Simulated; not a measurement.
## Preparing AlBO3 (R-3c) as a host crystal

Before any defect goes in: AlBO3 (R-3c) at rest, and how it screens a charge.

Method: plane-wave PAW DFT, PBEsol; relaxation of the host's cell and atoms, in the first sound run; inputs show where later runs differ.

### 1. The starting structure

The structure is trigonal, space group R-3c (No. 167). Conventional cell: a = 4.505 Å, b = 4.505 Å, c = 13.903 Å, α = 90.00°, β = 90.00°, γ = 120.00°. Al has 6 O at 1.94 Å nearest. B has 3 O at 1.39 Å nearest. Nearest to O lie 1 B at 1.39 Å and 2 Al at 1.94 Å. Farther neighbours and most contacts between anions are not listed.

### 2. Host cell relaxation

Cell and atoms are relaxed together, until forces and stress fall under their thresholds.

File cell/input.yaml:

```yaml
crystal:
  lattice:
    - [2.2527389, 1.3006194, 4.6343053]
    - [-2.2527389, 1.3006194, 4.6343053]
    - [0.0, -2.6012388, 4.6343053]
  atoms:
    - { symbol: Al, position: [1.0, 1.0, 0.0] }
    - { symbol: Al, position: [0.5, 0.5, 0.5] }
    - { symbol: B, position: [0.25, 0.25, 0.25] }
    - { symbol: B, position: [0.75, 0.75, 0.75] }
    - { symbol: O, position: [0.25, 0.942096, 0.557904] }
    - { symbol: O, position: [0.942096, 0.557904, 0.25] }
    - { symbol: O, position: [0.442096, 0.75, 0.057904] }
    - { symbol: O, position: [0.75, 0.057904, 0.442096] }
    - { symbol: O, position: [0.057904, 0.442096, 0.75] }
    - { symbol: O, position: [0.557904, 0.25, 0.942096] }
basis:
  ecutwfc: 420
  xc_grid: 2
hamiltonian:
  xc: pbesol
kpoints:
  mp_grid: { grid: [7, 7, 7] }
scf:
  occupations: { method: fixed }
  max_iter: 100
relax:
  f_tol: 0.005
  max_steps: 60
  cell: {}
output:
  forces: true
  stress: true
checkpoint:
  write: "../cell.run"
  compress: false
  write_wavefunctions: false
  write_every: 100000
```

Started as:

```console
> dft run input.yaml --threads 32 --pin off --max-ram 84787MiB --backend cpu --events-out ev --progress --plain --runs-dir out
```

Numbers of over 12 decimals in the logs are rounded to 6 here.

The program printed:

```text
[... repeated set-up lines and file paths are left out, and long positions are rounded to six places ...]
Engine: dft, aarch64-unknown-linux-gnu
Pseudopotentials: kind: paw
Pseudopotential: Al, paw, valence charge 3, recommended cutoff 420 eV (normal), Al.paw
Pseudopotential: B, paw, valence charge 3, recommended cutoff 420 eV (normal), B.paw
Pseudopotential: O, paw, valence charge 6, recommended cutoff 420 eV (normal), O.paw
Functional definition: PBEsol
  exchange = pbesol_x
  correlation = pbesol_c
Crystal: 10 atoms, lattice volume = 81.470 Å³
Basis set: ecut = 420 eV, 1605 PW (Γ), exchange–correlation on 72×72×72 points (8 copies of the dense FFT grid, shifted against one another)
Bands: 34, of which v1, the nominal top of the filled ones, is band 24 counted from 1 (23 counted from 0)
Symmetry: 12 space group operations
Space group: R-3c (ITA 167), of the structure as read, at distance tolerance 4.3e-5 Å
k-points: 44 of 343
Non-local potential: Al, projectors of the file, l = 0: 2, l = 1: 2, l = 2: 1
Non-local potential: B, projectors of the file, l = 0: 2, l = 1: 2, l = 2: 1
Non-local potential: O, projectors of the file, l = 0: 2, l = 1: 2, l = 2: 1
PAW form: soft (Blöchl's): semilocal exchange-correlation on the pseudo side does not see the compensation charge
PAW frozen core: Al, regenerated for the run's functional, and the local potential with it (the file was generated under x = pbe(κ = 0.804, μ = 0.219515), c = pbe(β = 0.066725))
PAW frozen core: B, regenerated for the run's functional, and the local potential with it (the file was generated under x = pbe(κ = 0.804, μ = 0.219515), c = pbe(β = 0.066725))
PAW frozen core: O, regenerated for the run's functional, and the local potential with it (the file was generated under x = pbe(κ = 0.804, μ = 0.219515), c = pbe(β = 0.066725))
PAW one-centre angular grid: Al, 110 points (default); XC on 64 Gauss nodes
PAW one-centre angular grid: B, 110 points (default); XC on 64 Gauss nodes
PAW one-centre angular grid: O, 110 points (default); XC on 64 Gauss nodes
Initial density: superposition of atomic densities (neutral atoms: chi_scale 0, normalization atom), corrected by the library's trained network
Initial wavefunctions: pseudopotential atomic-orbital guess
Functional: x = pbesol(κ = 0.804, μ = 0.123457), c = pbesol(β = 0.046)
SCF iter   1: F=—  HF=-4731.999620 eV  |Δ(HF+E_count)|=         —  Δρ=1.45e-2  dr2=1.26e-1  Hψ=5721
preconditioner: auto → Resta (q_TF=auto, 2.498 Å⁻¹)  ε∞=3.7  [insulator: Δε(μ)=5.595 eV  Ē_g=17.441 eV  n_scr=20 (ndim 8)  ℏωp=28.5 eV  f_vac=0.000  ε∞_Penn≈3.7]
SCF iter   2: F=—  HF=-4731.962672 eV  |Δ(HF+E_count)|=   3.69e-2  Δρ=2.11e-3  dr2=2.78e-3  Hψ=2739
SCF iter   3: F=—  HF=-4731.962540 eV  |Δ(HF+E_count)|=   1.32e-4  Δρ=1.09e-3  dr2=7.06e-4  Hψ=1993
automatic band count: iteration 3 solves 33 bands in place of 34: the levels show a gap, and the empty bands left out lie too high to hold charge; the band table lists the bands solved (type scf.n_extra_bands for more)
SCF iter   4: F=—  HF=-4731.962564 eV  |Δ(HF+E_count)|=   2.40e-5  Δρ=1.55e-4  dr2=8.21e-6  Hψ=2198
SCF iter   5: F=—  HF=-4731.962585 eV  |Δ(HF+E_count)|=   2.10e-5  Δρ=2.23e-5  dr2=2.66e-7  Hψ=2188
SCF iter   6: F=-4731.962585 eV  HF=-4731.962585 eV  |Δ(HF+E_count)|=   7.68e-8  Δρ=3.54e-6  dr2=8.33e-9  Hψ=4593
SCF 1 converged in 6 iterations: F = -4731.962585 eV  dr2 = 8.33e-9
  greatest PAW one-centre occupation: 0.859 electrons in one spin orbital (limit 2), on the O atom at site 9 (counted from 0), in its partial waves of l = 0
relax step   1: F+E_penalty+E_count = -4731.96258501 eV  Δ(F+E_penalty+E_count) = +0.000e0 eV  max|allowed force component| = 4.750e-2 eV/Å  Δτ_max = 0.0000 Å  P = -5.237 GPa  Ω = 81.470 Å³  (6 SCF iters, dr2 threshold 1.00e-7 eV, accepted)
[... the SCF cycles and remarks between the steps are left out from here to the last step ...]
relax step   2: F+E_penalty+E_count = -4731.99393372 eV  Δ(F+E_penalty+E_count) = -3.135e-2 eV  max|allowed force component| = 2.784e-2 eV/Å  Δτ_max = 0.0003 Å  P = -2.404 GPa  Ω = 80.369 Å³  energy of the carried Pulay correction = +6.815e-3 eV  (5 SCF iters, dr2 threshold 1.00e-6 eV, accepted)
relax step   3: F+E_penalty+E_count = -4732.00652757 eV  Δ(F+E_penalty+E_count) = -1.259e-2 eV  max|allowed force component| = 2.271e-2 eV/Å  Δτ_max = 0.0039 Å  P = +0.247 GPa  Ω = 79.473 Å³  energy of the carried Pulay correction = +1.243e-2 eV  (5 SCF iters, dr2 threshold 1.00e-6 eV, accepted)
relax step   4: F+E_penalty+E_count = -4732.00641364 eV  Δ(F+E_penalty+E_count) = +1.139e-4 eV  max|allowed force component| = 3.714e-3 eV/Å  Δτ_max = 0.0001 Å  P = +0.015 GPa  Ω = 79.511 Å³  energy of the carried Pulay correction = +1.219e-2 eV  (4 SCF iters, dr2 threshold 4.52e-7 eV, accepted)
relax step   5: F+E_penalty+E_count = -4731.99584212 eV  Δ(F+E_penalty+E_count) = +1.057e-2 eV  max|allowed force component| = 3.140e-3 eV/Å  Δτ_max = 0.0000 Å  P = -0.228 GPa  Ω = 79.511 Å³  stress off target by 2.43e-1 GPa  SCF on the basis re-selected at this cell (its energy is not comparable with the rows above)  (5 SCF iters)
relax step   6: F+E_penalty+E_count = -4731.99644653 eV  Δ(F+E_penalty+E_count) = -6.044e-4 eV  max|allowed force component| = 1.091e-3 eV/Å  Δτ_max = 0.0003 Å  P = +0.007 GPa  Ω = 79.425 Å³  energy of the carried Pulay correction = +5.421e-4 eV  (4 SCF iters, dr2 threshold 1.48e-7 eV, accepted)
iter 1 solved again at ethr=3.42e-8 eV; its pass at ethr=3.10e-3 eV (dr2=1.64e-5 eV) is discarded
SCF iter   1: F=—  HF=-4731.995907 eV  |Δ(HF+E_count)|=         —  Δρ=1.21e-5  dr2=2.58e-8  Hψ=9717
SCF iter   2: F=—  HF=-4731.995921 eV  |Δ(HF+E_count)|=   1.36e-5  Δρ=5.98e-6  dr2=8.75e-9  Hψ=2311
SCF iter   3: F=—  HF=-4731.995921 eV  |Δ(HF+E_count)|=   7.64e-9  Δρ=1.84e-6  dr2=1.38e-9  Hψ=2385
SCF iter   4: F=-4731.995921 eV  HF=-4731.995921 eV  |Δ(HF+E_count)|=  1.97e-10  Δρ=3.46e-7  dr2=8.73e-11  Hψ=5755
SCF 7 converged in 4 iterations: F = -4731.995921 eV  dr2 = 8.73e-11
relax step   7: F+E_penalty+E_count = -4731.99592066 eV  Δ(F+E_penalty+E_count) = +5.259e-4 eV  max|allowed force component| = 1.053e-3 eV/Å  Δτ_max = 0.0000 Å  P = +0.001 GPa  Ω = 79.425 Å³  stress off target by 2.65e-3 GPa  SCF on the basis re-selected at this cell (its energy is not comparable with the rows above)  (4 SCF iters)
basis re-selected at this cell: Δ(F+E_penalty+E_count) = +5.259e-4 eV, ΔP = -0.006 GPa vs the last step (what re-selecting the basis moved, of the pressure what is left beyond the Pulay correction that the steps carried, after the strain that the cell walked [...]
SCF converged after 4 iterations
Free energy (F): -4731.995921 eV
Harris-Foulkes:  -4731.995921 eV  (|F-HF|=3.64e-12)
Internal energy: -4731.995921 eV  (E = F + TS)
E sigma→0 (E₀):  -4731.995921 eV
Fermi energy:    7.190773 eV
--- Per-component energies (eV) ---
  E_band       = -4.325589
  E_kinetic    = 1217.396511
  E_local      = -2068.074320  (includes V_loc(G=0)·N_el)
  E_nonlocal   = 332.588623
  E_hartree    = 723.688314
  E_xc         = -583.801170
  E_vxc        = -700.966498  (∫ρ·V_xc dr)
  E_paw        = -1979.377884  (= ΣΔE_a)
  E_vpaw       = -232.661848  (= ΣTr[D̂ρ^β])
  E_aug_tail   = 0.015296  (compensation charges beyond the density's cutoff)
  E_ewald      = -2374.710717
  E_core_change = 0.279427  (= ΣΔE_core)
  E_smearing   = -0.000000  (= −TS)
  E_closure    = 0.000000  (closes the sum)
  Σ components = -4731.995921   (vs F -4731.995921, Δ=0.00e0)
--- Forces (eV/Å), atoms counted from 1 ---
  atom   1  Al    -0.00000000     0.00000000     0.00000000
  atom   2  Al     0.00000000    -0.00000000     0.00000000
  atom   3  B      0.00000000     0.00000000     0.00000000
  atom   4  B     -0.00000000    -0.00000000    -0.00000000
  atom   5  O      0.00052668    -0.00091223     0.00000000
  atom   6  O     -0.00105335     0.00000000     0.00000000
  [... 4 more lines of this table ...]
  max |Σ_I F_I| component: 6.94e-18 eV/Å
--- Stress (GPa, compression-positive) ---
       -0.000004      -0.000000      -0.000000
       -0.000000      -0.000004      -0.000000
       -0.000000      -0.000000       0.002651
  P = ⅓ Tr σ = 0.0009 GPa (0.009 kbar)
--- Relaxed structure (5 steps of the walk, 5 accepted, 2 SCFs on fresh bases) ---
  F+E_penalty+E_count = -4731.99592066 eV   max|allowed force component| = 1.053e-3 eV/Å   (the final SCF, on the basis selected at the relaxed cell)
  cell:  # Å, volume = 79.4253 Å³
    - [2.237652, 1.291909, 4.579133]
    - [-2.237652, 1.291909, 4.579133]
    - [0, -2.583818, 4.579133]
  atoms:
    - { symbol: Al, position: [1.000000, 1.000000, 1.1102230246251565e-16] }
    - { symbol: Al, position: [0.500000, 0.500000, 0.500000] }
    - { symbol: B, position: [0.250000, 0.250000, 0.250000] }
    - { symbol: B, position: [0.750000, 0.750000, 0.750000] }
    - { symbol: O, position: [0.250000, 0.941263, 0.558737] }
    - { symbol: O, position: [0.941263, 0.558737, 0.25] }
  [... 4 more lines of this table ...]
```

It took 2.4 s on 32 threads of Arm Neoverse V2, shared host; peak memory 0.63 GiB.

Relaxation path:

| step | energy less that of the first step (eV) | largest force component (eV/Å) | pressure (GPa) | volume (Å³) |
| --- | --- | --- | --- | --- |
| 1 | 0.0000 | 0.0475 | -5.24 | 81.47 |
| 2 | -0.0313 | 0.0278 | -2.40 | 80.37 |
| 3 | -0.0439 | 0.0227 | 0.25 | 79.47 |
| 4 | -0.0438 | 0.0037 | 0.02 | 79.51 |
| 5 | -0.0333 | 0.0031 | -0.23 | 79.51 |
| 6 | -0.0339 | 0.0011 | 0.01 | 79.43 |
| 7* | -0.0333 | 0.0011 | 0.00 | 79.43 |

Relaxation steps marked * repeat the geometry before them on a plane-wave basis chosen anew for their cell, so energy and pressure can jump there. The log counts 2 steps on a newly chosen plane-wave basis, not all of them marked here; energy and pressure can jump at such steps.

The run keeps the 12 symmetry operations that it works with, so distortions that break them were not tested.

| conventional cell, symmetrised | before | after | change |
| --- | --- | --- | --- |
| a (Å) | 4.505 | 4.475 | -0.7 % |
| b (Å) | 4.505 | 4.475 | -0.7 % |
| c (Å) | 13.903 | 13.737 | -1.2 % |
| volume (Å³/atom) | 8.15 | 7.94 | -2.5 % |

Numbers from this step:

* pressure: 8.81e-4 GPa

The relaxation ends with a largest force component of 0.0011 eV/Å and a pressure of 0.00 GPa.

### 3. Dielectric tensors of the host

The response to a uniform electric field gives the electronic dielectric tensor.

This step: plane-wave PAW DFPT, PBEsol; dielectric tensors, Born charges and zone-centre modes of the host.

File eps/input.yaml:

```yaml
crystal:
  lattice:
    - [2.2376521246, 1.2919090565, 4.5791325286]
    - [-2.2376521246, 1.2919090565, 4.5791325286]
    - [0.0, -2.5838181129, 4.5791325286]
  atoms:
    - { symbol: Al, position: [1.0, 1.0, 0.0] }
    - { symbol: Al, position: [0.5, 0.5, 0.5] }
    - { symbol: B, position: [0.25, 0.25, 0.25] }
    - { symbol: B, position: [0.75, 0.75, 0.75] }
    - { symbol: O, position: [0.25, 0.9412632629, 0.5587367371] }
    - { symbol: O, position: [0.9412632629, 0.5587367371, 0.25] }
    - { symbol: O, position: [0.4412632629, 0.75, 0.0587367371] }
    - { symbol: O, position: [0.75, 0.0587367371, 0.4412632629] }
    - { symbol: O, position: [0.0587367371, 0.4412632629, 0.75] }
    - { symbol: O, position: [0.5587367371, 0.25, 0.9412632629] }
basis:
  ecutwfc: 420
hamiltonian:
  xc: pbesol
kpoints:
  mp_grid: { grid: [7, 7, 7] }
scf:
  occupations: { method: fixed }
  max_iter: 100
phonons:
  method: dfpt
  dielectric: true
  rigid_motions: translations
```

The program printed:

```text
[...]
Crystal: 10 atoms, lattice volume = 79.425 Å³
Basis set: ecut = 420 eV, 1563 PW (Γ), exchange–correlation on 72×72×72 points (8 copies of the dense FFT grid, shifted against one another)
Bands: 34, of which v1, the nominal top of the filled ones, is band 24 counted from 1 (23 counted from 0)
Symmetry: 12 space group operations
k-points: 172 of 343 (irreducible under 1 space group operation, time reversal used)
[...]
SCF iter   1: F=—  HF=-4732.033270 eV  |Δ(HF+E_count)|=         —  Δρ=1.47e-2  dr2=1.25e-1  Hψ=22379
[...]
SCF iter   8: F=-4731.995921 eV  HF=-4731.995921 eV  |Δ(HF+E_count)|=  5.46e-12  Δρ=1.19e-7  dr2=6.89e-12  Hψ=38811
SCF 1 converged in 8 iterations: F = -4731.995921 eV  dr2 = 6.89e-12
[...]
NSCF: frozen V_eff on 13 k-points
DFPT response loops at Γ: preconditioner auto → none (the input reference at scf.mixing.eps_inf says where Resta's filter doesn't serve); β = 0.50; Broyden in place of MSR1
SCF converged after 8 iterations
Free energy (F): -4731.995921 eV
[...]
Internal energy: -4731.995921 eV  (E = F + TS)
E sigma→0 (E₀):  -4731.995921 eV
Fermi energy:    7.190774 eV
[...]
--- Band table (eV; the first three rows and the last of 172) ---
[...]
--- Phonons (Γ-DFPT): 6 representative perturbations + reference, on 172 of 343 k-points (Σ response iterations 21) ---
  k mesh reduced under 1 symmetry operation, with k and −k counted as one. Each operation leaves every solved perturbation unchanged. A smaller set is not considered because the run solves the response to a homogeneous field
  ASR residual: 7.530e-5 → 0.000e0 eV/Å²; symmetrization residual: 9.807e-5 eV/Å²
  ASR residual per site (eV/Å²): 1.02e-5 1.02e-5 1.65e-5 1.65e-5 7.29e-5 7.53e-5 7.29e-5 7.29e-5 7.53e-5 7.29e-5
  Γ frequencies (cm⁻¹): 0.00 0.00 0.00 312.03 312.03 320.10 320.10 352.33 395.35 395.35 429.16 434.32 434.32 466.92 466.92 487.37 493.14 520.20 661.91 665.91 665.91 699.59 699.59 722.00 914.42 939.34 1243.70 1243.70 1249.98 1249.98
  ε∞ (high-frequency dielectric tensor):
        3.353654     0.000000    -0.000000
        0.000000     3.353654    -0.000000
        0.000000    -0.000000     3.064268
  ε⁰ (static dielectric tensor: ions relaxed, cell fixed):
        8.634704     0.000000     0.000000
        0.000000     8.634704    -0.000000
        0.000000    -0.000000     8.508549
  ε⁰ − ε∞ (ionic part):
        5.281050     0.000000     0.000000
        0.000000     5.281050     0.000000
        0.000000     0.000000     5.444281
  softest optical mode at Γ: 312.03 cm⁻¹; the repairs (sum rule, projections) moved no ω² at Γ by more than (8.68 cm⁻¹)²
  Born effective charges Z* (e; rows j = field, columns β = displacement):
    site 0:
         3.22045   -0.23663    0.00000
         0.23663    3.22045   -0.00000
        -0.00000   -0.00000    3.09733
    site 1:
         3.22045    0.23663   -0.00000
        -0.23663    3.22045   -0.00000
         0.00000   -0.00000    3.09733
    site 2:
         2.74602    0.00000    0.00000
        -0.00000    2.74602   -0.00000
         0.00000   -0.00000    1.30517
    site 3:
         2.74602   -0.00000    0.00000
        -0.00000    2.74602   -0.00000
        -0.00000   -0.00000    1.30517
    site 4:
        -1.79899    0.32880    0.25436
         0.32880   -2.17866    0.14685
         0.20362    0.11756   -1.46750
    site 5:
        -2.36849    0.00000    0.00000
        -0.00000   -1.60916   -0.29371
         0.00000   -0.23513   -1.46750
    site 6:
        -1.79899   -0.32880   -0.25436
        -0.32880   -2.17866    0.14685
        -0.20362    0.11756   -1.46750
    site 7:
        -1.79899    0.32880    0.25436
         0.32880   -2.17866    0.14685
         0.20362    0.11756   -1.46750
    site 8:
        -2.36849    0.00000    0.00000
        -0.00000   -1.60916   -0.29371
         0.00000   -0.23513   -1.46750
    site 9:
        -1.79899   -0.32880   -0.25436
        -0.32880   -2.17866    0.14685
        -0.20362    0.11756   -1.46750
  Z* charge neutrality: 8.630e-5 e pre-enforcement
  k-mesh period / interband length: 31.3 Å / 1.12 Å = 27.96 at k = (0.0000, 0.0000, 0.0000), direct gap 6.048 eV — 14 or more, which is no proof of convergence
  optical modes at Γ without the LO–TO term, one row a degenerate level:
      ω (cm⁻¹)  modes    IR ((D/Å)²/amu)
        312.03      2             0.0000
[...]
optical modes at Γ + LO–TO along q̂ = [1.0000, 0.0000, 0.0000]:
      ω (cm⁻¹)  modes    IR ((D/Å)²/amu)
[...]
optical modes at Γ + LO–TO along q̂ = [0.0000, 1.0000, 0.0000]:
      ω (cm⁻¹)  modes    IR ((D/Å)²/amu)
[...]
optical modes at Γ + LO–TO along q̂ = [0.0000, 0.0000, 1.0000]:
      ω (cm⁻¹)  modes    IR ((D/Å)²/amu)
[...]
466.92      2            56.2171
        493.14      1             0.0000
        504.34      1             1.6186
        520.20      1             0.0000
        665.91      2             0.0000
        699.59      2             7.4858
        722.00      1             0.0000
        852.18      1            38.5289
        914.42      1             0.0000
        939.34      1             0.0000
       1243.70      2           102.4627
       1249.98      2             0.0000
```

Wall time 21 s (32 threads); peak memory 2 GiB.

In the SCF lines HF is the Harris–Foulkes energy and dr2 the Hartree energy of the density residual, in eV; the loop may stop once dr2 is under the threshold and the program's other checks hold. Hψ counts applications of the Hamiltonian.

Electronic dielectric tensor:

```
3.35 0.00 0.00
0.00 3.35 0.00
0.00 0.00 3.06
```

Static dielectric tensor:

```
8.63 0.00 0.00
0.00 8.63 0.00
0.00 0.00 8.51
```

The principal values of the electronic dielectric tensor are 3.06, 3.35 and 3.35. The principal values of the static dielectric tensor are 8.51, 8.63 and 8.63.

[end of part 1 of 2]

[Logs are printed without paths, hosts, clocks, repeated set-up lines and the standing remarks that a program may print on its own settings, such as how far it seeks lower states.]

[Hosts, paths, dates, database ids (printed as entryN), source tags and the programs' standing remarks are cut or masked in the printed files.]

[Runs of the host that timed out are not shown.]

[For some hosts the program warned that the k-mesh of the response run may be too coarse for force constants and the static dielectric constant; such warnings are not always shown.]
